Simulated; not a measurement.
# Angle-resolved view of the (100) face of CsCl-type AlCo (slab Al3Co4), part 3 of 4

How far below the vacuum do the levels of the (100) face of CsCl-type AlCo (slab Al3Co4) lie, and where along the normal do they sit?

DFT, r2SCAN, plane-wave PAW, default files, scalar-relativistic (the session's first sound run).

So far, work function, upper face (eV): step 3 (relaxing the atoms) 4.37.

### 4. Bands by layer (continued)

A(k,E), top over k along the path and E. Zero: Fermi level.

Ten even steps from '_' (0.0 eV⁻¹) to '@' (5.0 eV⁻¹), each cell a mean:
```
--==--..__::........__________......::........::::....::--::
**--____::......__..............______..::::..........::--**
__..::..............--==++====....::------====----==++==::__
__::====--::..--##**::......::++**++::________::--::....::__
......::------::__..--======--..__..::--------..__......__..
##++..______..________________________..________..::::--**##
__::++::..______________________________________::::----::__
::....--==--::..::::==******==----==++++====++##==----....::
****++==++####%%##**==::::::==++**++++**%%@@@@##%%##++==****
--++%%%%**++==++++++++++******++**######%%##**====++%%%%++--
****++++##%%%%%%@@@@@@%%%%%%%%##**++**==::::--==++**====****
..______..::----==******++********==::::--------::..______..
**++++****######++==------------======++++++++++++++==++++**
##**========----::::..........::--++==--::--::------::--**##
--==++--::..........::::::::::......--::::....::::--++**==--
--::::______..______..........______....__..______::--::::--
__......______..__________________..__....____..==----....__
______....______..______________..______--====----::________
______......______....______....______....::::::..__________
________..__..________......________..__::..::..____________
__________..__..__________________..__....__________________
__________..____..______________..____..____________________
```
Columns: k along the path (Å⁻¹) from 0 to 3.80; rows upwards: E (eV) from -7.7 to 3.07.

A(k,E), middle over k along the path and E. Zero: Fermi level.

Ten even steps from '_' (0.0 eV⁻¹) to '@' (13.2 eV⁻¹), each cell a mean:
```
--::..____....________________________________________..::--
....____..__..____________________________________________..
__________..____________________..__________________________
____....::..____....____________..::________________________
__..__::__________________________..--..____________________
----::________________________________--==--======++==++==--
====..________________________________________......::..--==
....--::__........__..::--::..________________..::..........
::::--++++--::--**@@@@%%%%%%@@@@%%++========++++--::==--::::
::::--==##@@@@@@##++++++++++++++##%%@@%%####**====**++--::::
::--::::::----====--::........::----==++++++++==++--::::::::
..________..::----==++++++++==--::....::::------::________..
::......::==++--::............::--::____........::........::
::----++++::____....__......__....::....__________......::::
======::__..________________________::..______......::======
::....______________________________..______________::::..::
::......______________________________..________..::::....::
__....__________________________________....::..::::..::..__
____..______________..______..__________......::::::________
______..________________..______________..----::..__________
________________________________________..__________________
________..__________________________________________________
```
Columns: k along the path (Å⁻¹) from 0 to 3.80; rows upwards: E (eV) from -7.7 to 3.07.

Peaks of A(k,E) at the labelled points: for each region the eleven nearest the zero at most, each over 6 % of that point's highest, and the highest may be left out; weight and spread sum the levels within three half widths or 0.3 eV, so near peaks share levels. Peaks of the spectral function, the first 40 of 99 rows:

```tsv
point	weight on	E (eV)	A (1/eV)	weight near the peak	rms spread of levels (eV)
M	total	-2.04	16.12	5	0.097
M	total	-1.96	16.81	5	0.097
M	total	-1.52	14.11	5	0.118
M	total	-1.28	20.75	7	0.146
M	total	-1.14	15.82	6	0.135
M	total	-0.9	9.139	5	0.166
M	total	-0.76	14.04	3	0.062
M	total	0.08	22.16	4	0.024
M	total	0.4	27	8	0.153
M	total	0.62	15.08	7	0.101
M	total	1.14	6.797	1	0
M	top	-2.22	1.892	1.762	0.144
M	top	-2.04	6.777	1.635	0.076
M	top	-1.52	3.71	1.372	0.117
M	top	-1.28	6.188	2.372	0.144
M	top	-1.14	7.157	2.005	0.104
M	top	-0.88	1.879	1.773	0.173
M	top	-0.76	4.284	0.773	0.052
M	top	0.38	9.349	2.349	0.096
M	top	0.62	3.992	2.344	0.095
M	top	1.14	1.815	0.266	0
M	top	2.32	5.357	2.201	0.095
M	middle	-2.22	4.541	2.474	0.237
M	middle	-1.96	7.065	1.729	0.126
M	middle	-1.52	6.683	2.254	0.119
M	middle	-1.28	8.358	2.254	0.119
M	middle	-0.9	5.387	1.452	0.066
M	middle	-0.76	5.465	1.452	0.066
M	middle	0.08	21.33	3.982	0.024
M	middle	0.4	8.295	3.306	0.203
M	middle	0.62	7.092	2.31	0.104
M	middle	1.14	3.165	0.467	0
M	middle	2.32	4.063	1.598	0.102
Γ	total	-1.7	15.09	10	0.152
Γ	total	-1.62	17.83	10	0.152
Γ	total	-1.44	15.32	7	0.19
Γ	total	-1.18	15.4	7	0.193
Γ	total	-1	17.72	8	0.152
Γ	total	-0.92	15.74	12	0.187
Γ	total	-0.88	15.91	10	0.135
```

The DOS has structure finer than the step of the table below, so its rows give means over 1 eV, whole bins alone (the curve runs from -13.1 to 2.83 eV). Peaks (eV: height): total -3.1: 9.25, -1.5: 16.2, 1.1: 6.31; Co 3d -3.1: 7.85, -1.5: 14.4, 1.1: 4.74; Al 3p -6.6: 0.828, -5.5: 0.867, -3.9: 1.98, -1.0: 1.02; Al 3s -7.8: 0.553, -6.6: 0.699, -6.0: 0.581, -5.5: 0.560; Co 4s -4.0: 0.375, -2.1: 0.594, -1.5: 0.433, 1.1: 0.347.

* holds the states left over by the projection beside any projected weight of its own. DOS against E, zero at the Fermi level; means over each step; values in states/eV/cell:

```tsv
E (eV)	total	Co 3d	Al 3p	Al 3s	Co 4s	Co 4p*
-12	4.5e-4	0	2.9e-5	1.8e-4	2.4e-4	1.3e-6
-11	0.231	3.9e-4	0.0380	0.0859	0.106	0.00104
-10	0.547	0.00392	0.161	0.196	0.182	0.00470
-9	0.732	0.0155	0.280	0.249	0.178	0.00889
-8	1.10	0.0502	0.429	0.409	0.192	0.0174
-7	1.25	0.139	0.510	0.435	0.144	0.0218
-6	1.73	0.400	0.683	0.460	0.164	0.0259
-5	1.90	0.663	0.735	0.307	0.167	0.0252
-4	4.82	2.78	1.47	0.231	0.286	0.0592
-3	7.33	5.95	1.07	0.0919	0.125	0.0912
-2	12.2	10.7	0.750	0.0910	0.421	0.200
-1	12.0	10.4	0.838	0.103	0.336	0.292
0	2.24	1.53	0.419	0.0344	0.133	0.122
1	4.48	3.22	0.668	0.132	0.260	0.197
2	2.95	1.67	0.594	0.0984	0.324	0.262
```

This run's widths, added to any smearing of the DOS itself: Gaussian 0.3 eV, Lorentzian 0.05 eV. Intensity against binding energy, zero at the Fermi level; values in % of the maximum within 13 eV:

```tsv
binding energy (eV)	21.2 eV	40.8 eV	1486.7 eV	2984.3 eV	8047.8 eV
-1.0	0.302	0.303	0.295	0.311	0.371
-0.5	0.553	0.557	0.541	0.576	0.715
0.0	5.31	5.25	5.33	6.55	11.4
0.5	30.4	33.8	28.7	30.3	36.8
1.0	84.8	83.3	82.7	83.2	84.3
1.5	99.4	88.9	99.5	99.2	96.5
2.0	91.0	94.2	88.3	90.1	99.3
2.5	39.2	39.5	38.4	39.8	45.8
3.0	56.5	65.8	51.9	49.3	39.3
3.5	39.9	42.7	38.5	41.6	52.7
4.0	25.2	25.4	25.8	32.7	59.4
4.5	9.41	8.58	10.4	16.2	37.2
5.0	6.80	5.37	7.86	13.4	32.8
5.5	8.05	5.42	9.69	18.3	47.1
6.0	6.47	4.05	8.06	16.6	45.1
6.5	5.64	3.19	7.36	16.7	47.9
7.0	3.69	1.99	4.97	12.0	35.6
7.5	3.68	1.83	5.30	13.6	42.2
8.0	3.08	1.46	4.62	12.3	39.3
8.5	2.94	1.33	4.63	12.8	42.0
9.0	1.66	0.765	2.76	7.77	26.3
9.5	1.98	0.843	3.50	10.2	35.2
10.0	1.57	0.636	2.90	8.57	30.2
10.5	0.899	0.341	1.78	5.38	19.4
11.0	0.781	0.297	1.76	5.42	19.8
11.5	-	0.0626	0.270	0.790	2.84
12.0	-	0.0271	0.0473	0.1000	0.300
12.5	-	0.0230	0.0342	0.0644	0.178
13.0	-	0.0202	0.0278	0.0489	0.127
```

Maxima picked by a test of local sharpness, so broad peaks and shoulders can be missing; peaks within 0.45 eV of a curve's cut are left out. Valence peaks, by row:

```tsv
photon energy (eV)	binding energy (eV)	height (% of the maximum within 13 eV)	main shell	its share (%)
21.2	6.55	5.737	Al 3s	53.59
21.2	5.45	8.197	Co 3d	56.34
21.2	3.05	57.53	Co 3d	97.03
21.2	1.8	100	Co 3d	97.31
21.2	1.4	99.95	Co 3d	97.07
40.8	3.05	67.3	Co 3d	98.41
40.8	1.85	100	Co 3d	98.66
40.8	1.2	91.79	Co 3d	98.43
1487	7.7	5.822	Al 3s	58.86
1487	6.55	7.484	Al 3s	53.7
1487	5.45	9.837	Co 3d	46.67
1487	3.05	52.71	Co 3d	95.93
1487	1.4	100	Co 3d	95.26
2984	10.85	5.914	Co 4s	60.5
2984	9.55	10.26	Co 4s	51.13
2984	8.45	12.92	Al 3s	55.86
2984	7.7	15.21	Al 3s	59.67
2984	6.55	17.1	Al 3s	62.32
2984	5.45	18.47	Al 3s	50.07
2984	3.05	50.32	Co 3d	89.42
2984	1.4	100	Co 3d	86.01
8048	10.85	21.58	Co 4s	70.62
8048	9.55	35.62	Co 4s	62.5
8048	8.45	42.3	Co 4s	51.91
8048	7.75	47.93	Al 3s	52.26
8048	6.55	48.95	Al 3s	60.24
8048	5.9	46.39	Al 3s	57.64
8048	5.5	47.44	Al 3s	54.24
8048	3.9	61.54	Co 4s	58.9
8048	2	100	Co 4s	52.76
8048	1.35	98.44	Co 3d	47.18
```

From the Fermi level. Planar mean, electrostatic potential against z:

```tsv
z (Å)	planar mean, electrostatic potential (eV)
0.0	4.38
0.5	4.38
1.0	4.38
1.5	4.38
2.0	4.38
2.5	4.38
3.0	4.38
3.5	4.36
4.0	4.30
4.5	4.07
5.0	3.27
5.5	0.0563
6.0	-9.68
6.5	-12.3
7.0	-6.33
7.5	-5.81
8.0	-5.74
8.5	-6.17
9.0	-11.1
9.5	-12.7
10.0	-7.58
10.5	-5.90
11.0	-5.94
11.5	-7.90
12.0	-12.9
12.5	-10.5
13.0	-6.02
13.5	-5.73
14.0	-5.78
14.5	-6.68
15.0	-12.7
15.5	-8.90
16.0	0.524
16.5	3.39
17.0	4.10
17.5	4.31
18.0	4.36
18.5	4.38
19.0	4.38
19.5	4.38
20.0	4.38
20.5	4.38
21.0	4.38
```

The intensity has structure finer than the step of the table below, so its rows give means over 0.5 eV, whole bins alone (the curve runs from -13.1 to 1.43 eV). Peaks (eV: height): Co L-alpha -1.48: 99.9; Al K-beta -3.88: 99.7; Al K-beta, E along x -3.88: 97.1; Al K-beta, E along y -3.88: 97.1; Al K-beta, E along z -3.77: 105, -1.88: 88.0.

Shapes are the site's partial DOS without matrix elements, which overweights lines from ligand s bands. Intensity against emission energy less the core level's binding energy, zero at the Fermi level; means over each step; values in % of the unpolarised maximum:

```tsv
emission energy less the core level's binding energy (eV)	Co L-alpha	Al K-beta	Al K-beta, E along x	Al K-beta, E along y	Al K-beta, E along z	Al L2,3
-12.5	0.187	0.808	0.839	0.839	0.746	0.0149
-12.0	0.209	1.08	1.13	1.13	0.999	0.0262
-11.5	0.235	1.85	1.88	1.88	1.80	2.66
-11.0	0.269	4.03	4.26	4.26	3.58	16.8
-10.5	0.314	7.06	7.85	7.85	5.47	19.0
-10.0	0.379	11.3	12.1	12.1	9.76	31.7
-9.5	0.472	15.8	17.6	17.6	12.2	38.8
-9.0	0.595	18.7	21.5	21.5	13.0	33.5
-8.5	0.785	24.0	27.3	27.3	17.4	57.8
-8.0	1.07	28.2	32.4	32.4	19.9	62.0
-7.5	1.49	32.6	38.5	38.5	20.8	67.9
-7.0	2.08	34.0	39.7	39.7	22.5	62.0
-6.5	3.14	41.3	45.1	45.1	33.7	81.3
-6.0	4.64	45.4	43.6	43.6	48.9	74.6
-5.5	6.47	49.7	47.9	47.9	53.2	75.2
-5.0	8.13	51.1	48.8	48.8	55.9	42.4
-4.5	12.7	63.5	60.9	60.9	68.7	37.7
-4.0	25.5	92.6	90.0	90.0	97.6	36.8
-3.5	40.8	91.2	87.5	87.5	98.4	30.2
-3.0	51.5	70.5	69.1	69.1	73.3	12.4
-2.5	55.2	51.8	42.1	42.1	71.2	9.25
-2.0	85.1	51.8	35.5	35.5	84.2	15.6
-1.5	98.7	55.2	43.4	43.4	78.6	16.4
-1.0	79.6	52.7	40.0	40.0	78.0	19.9
-0.5	38.2	37.1	29.5	29.5	51.8	8.06
0.0	13.2	17.4	13.8	13.8	22.4	2.56
0.5	5.12	5.60	4.46	4.46	7.26	0.0229
1.0	2.87	2.89	2.38	2.38	3.78	0.0101
```

Sums over each group's atoms; left-over states aren't shared out by site. Site centres, by row:

```tsv
group	element	shell	occupied states	centre of occupied part (eV)	centre up to the window's top (eV)
layer 1	Co	4s	0.6671	-3.766	-1.768
layer 1	Co	3d	7.816	-2.175	-1.521
layer 2	Al	3s	0.9135	-6.332	-5.454
layer 2	Al	3p	2.455	-4.14	-3.066
layer 3	Co	4s	0.5198	-6.387	-5.156
layer 3	Co	3d	8.157	-2.093	-1.707
middle	Al	3s	0.85	-6.652	-5.981
middle	Al	3p	2.273	-4.576	-3.524
other layers	Co	4s	1.187	-4.914	-3.028
other layers	Co	3d	15.97	-2.133	-1.613
other layers	Al	3s	0.9135	-6.332	-5.454
other layers	Al	3p	2.455	-4.14	-3.066
```

The spectra weight each projected shell by its atomic cross section (Dirac–Hartree–Slater) and angular factor, for linear light with the analyser at 0° from the polarisation. Broadening, on top of any smearing of the DOS itself: a Gaussian of 0.3 eV and a Lorentzian of 0.05 eV plus 0 times the binding energy (full widths), Fermi edge at 300 K. Each atom is damped by exp[−depth/(λ cos θ)], θ = 60° from the normal, λ from the universal curve. Curves are cut 10 eV under the photon energy, above any shell that the free atom's threshold puts out of reach, or at the lower edge of the window: 11.2 eV at 21.2 eV, 13.1 eV at 40.8 eV, 13.1 eV at 1486.7 eV, 13.1 eV at 2984.3 eV and 13.1 eV at 8047.8 eV. A star in tables and legends marks shells that hold the states left over by the projection (1.6 % of the filled ones), a stand-in for orbitals that the files don't project on. Dipole terms alone, which is rough above 3 keV; no background, satellites or final-state effects.

Share of each shell in the spectrum's area (%), by photon energy:

```tsv
shell	21.2 eV	40.8 eV	1486.7 eV	2984.3 eV	8047.8 eV
Co 4s	1.5	0.9	6.5	18.9	49.6
Co 3d	90.0	95.2	84.3	62.9	21.2
Al 3s	5.7	1.8	7.3	16.1	27.7
Al 3p	1.7	2.1	1.4	1.4	0.7
```

Cross sections used, in Mb an electron:

```tsv
shell	21.2 eV	40.8 eV	1486.7 eV	2984.3 eV	8047.8 eV
Co 4s	0.043	0.056	3.4e-4	8.2e-5	8.6e-6
Co 3d	0.70	1.3	5.2e-4	3.7e-5	6.0e-7
Al 3s	0.15	0.15	3.5e-4	6.3e-5	4.3e-6
Al 3p	0.070	0.10	4.0e-5	3.8e-6	1.0e-7
```

Regions along c: top from 12.9 to 19.1 Å, middle from 8.6 to 12.9 Å.

The largest force component on a free atom is 0.060 eV/Å, so the geometry isn't quite at rest for these settings. At the Fermi level the DOS is 1.68 states/eV a cell, and on the broadened curves Co 3d holds 60 % of the total there.

The run (SCF, states at listed k-points, fields at the nuclei and DOS, r2SCAN, spin-polarised, Al3Co4, 7 atoms, k-mesh 14×14×1, cutoff 500 eV) took 98 s on 4 threads of AMD EPYC 7B13 (Zen 3), shared host.

[end of part 3 of 4]

[Logs are printed without paths, hosts, clocks, repeated set-up lines and the standing remarks that a program may print on its own settings, such as how far it seeks lower states.]

[Hosts, paths, dates, database ids (printed as entryN), source tags and the programs' standing remarks are cut or masked in the printed files.]

[Maps of the electrostatic potential energy from the program leave out the sawtooth potential of an applied field or a dipole correction, so their vacuum need not be flat; work functions include it.]
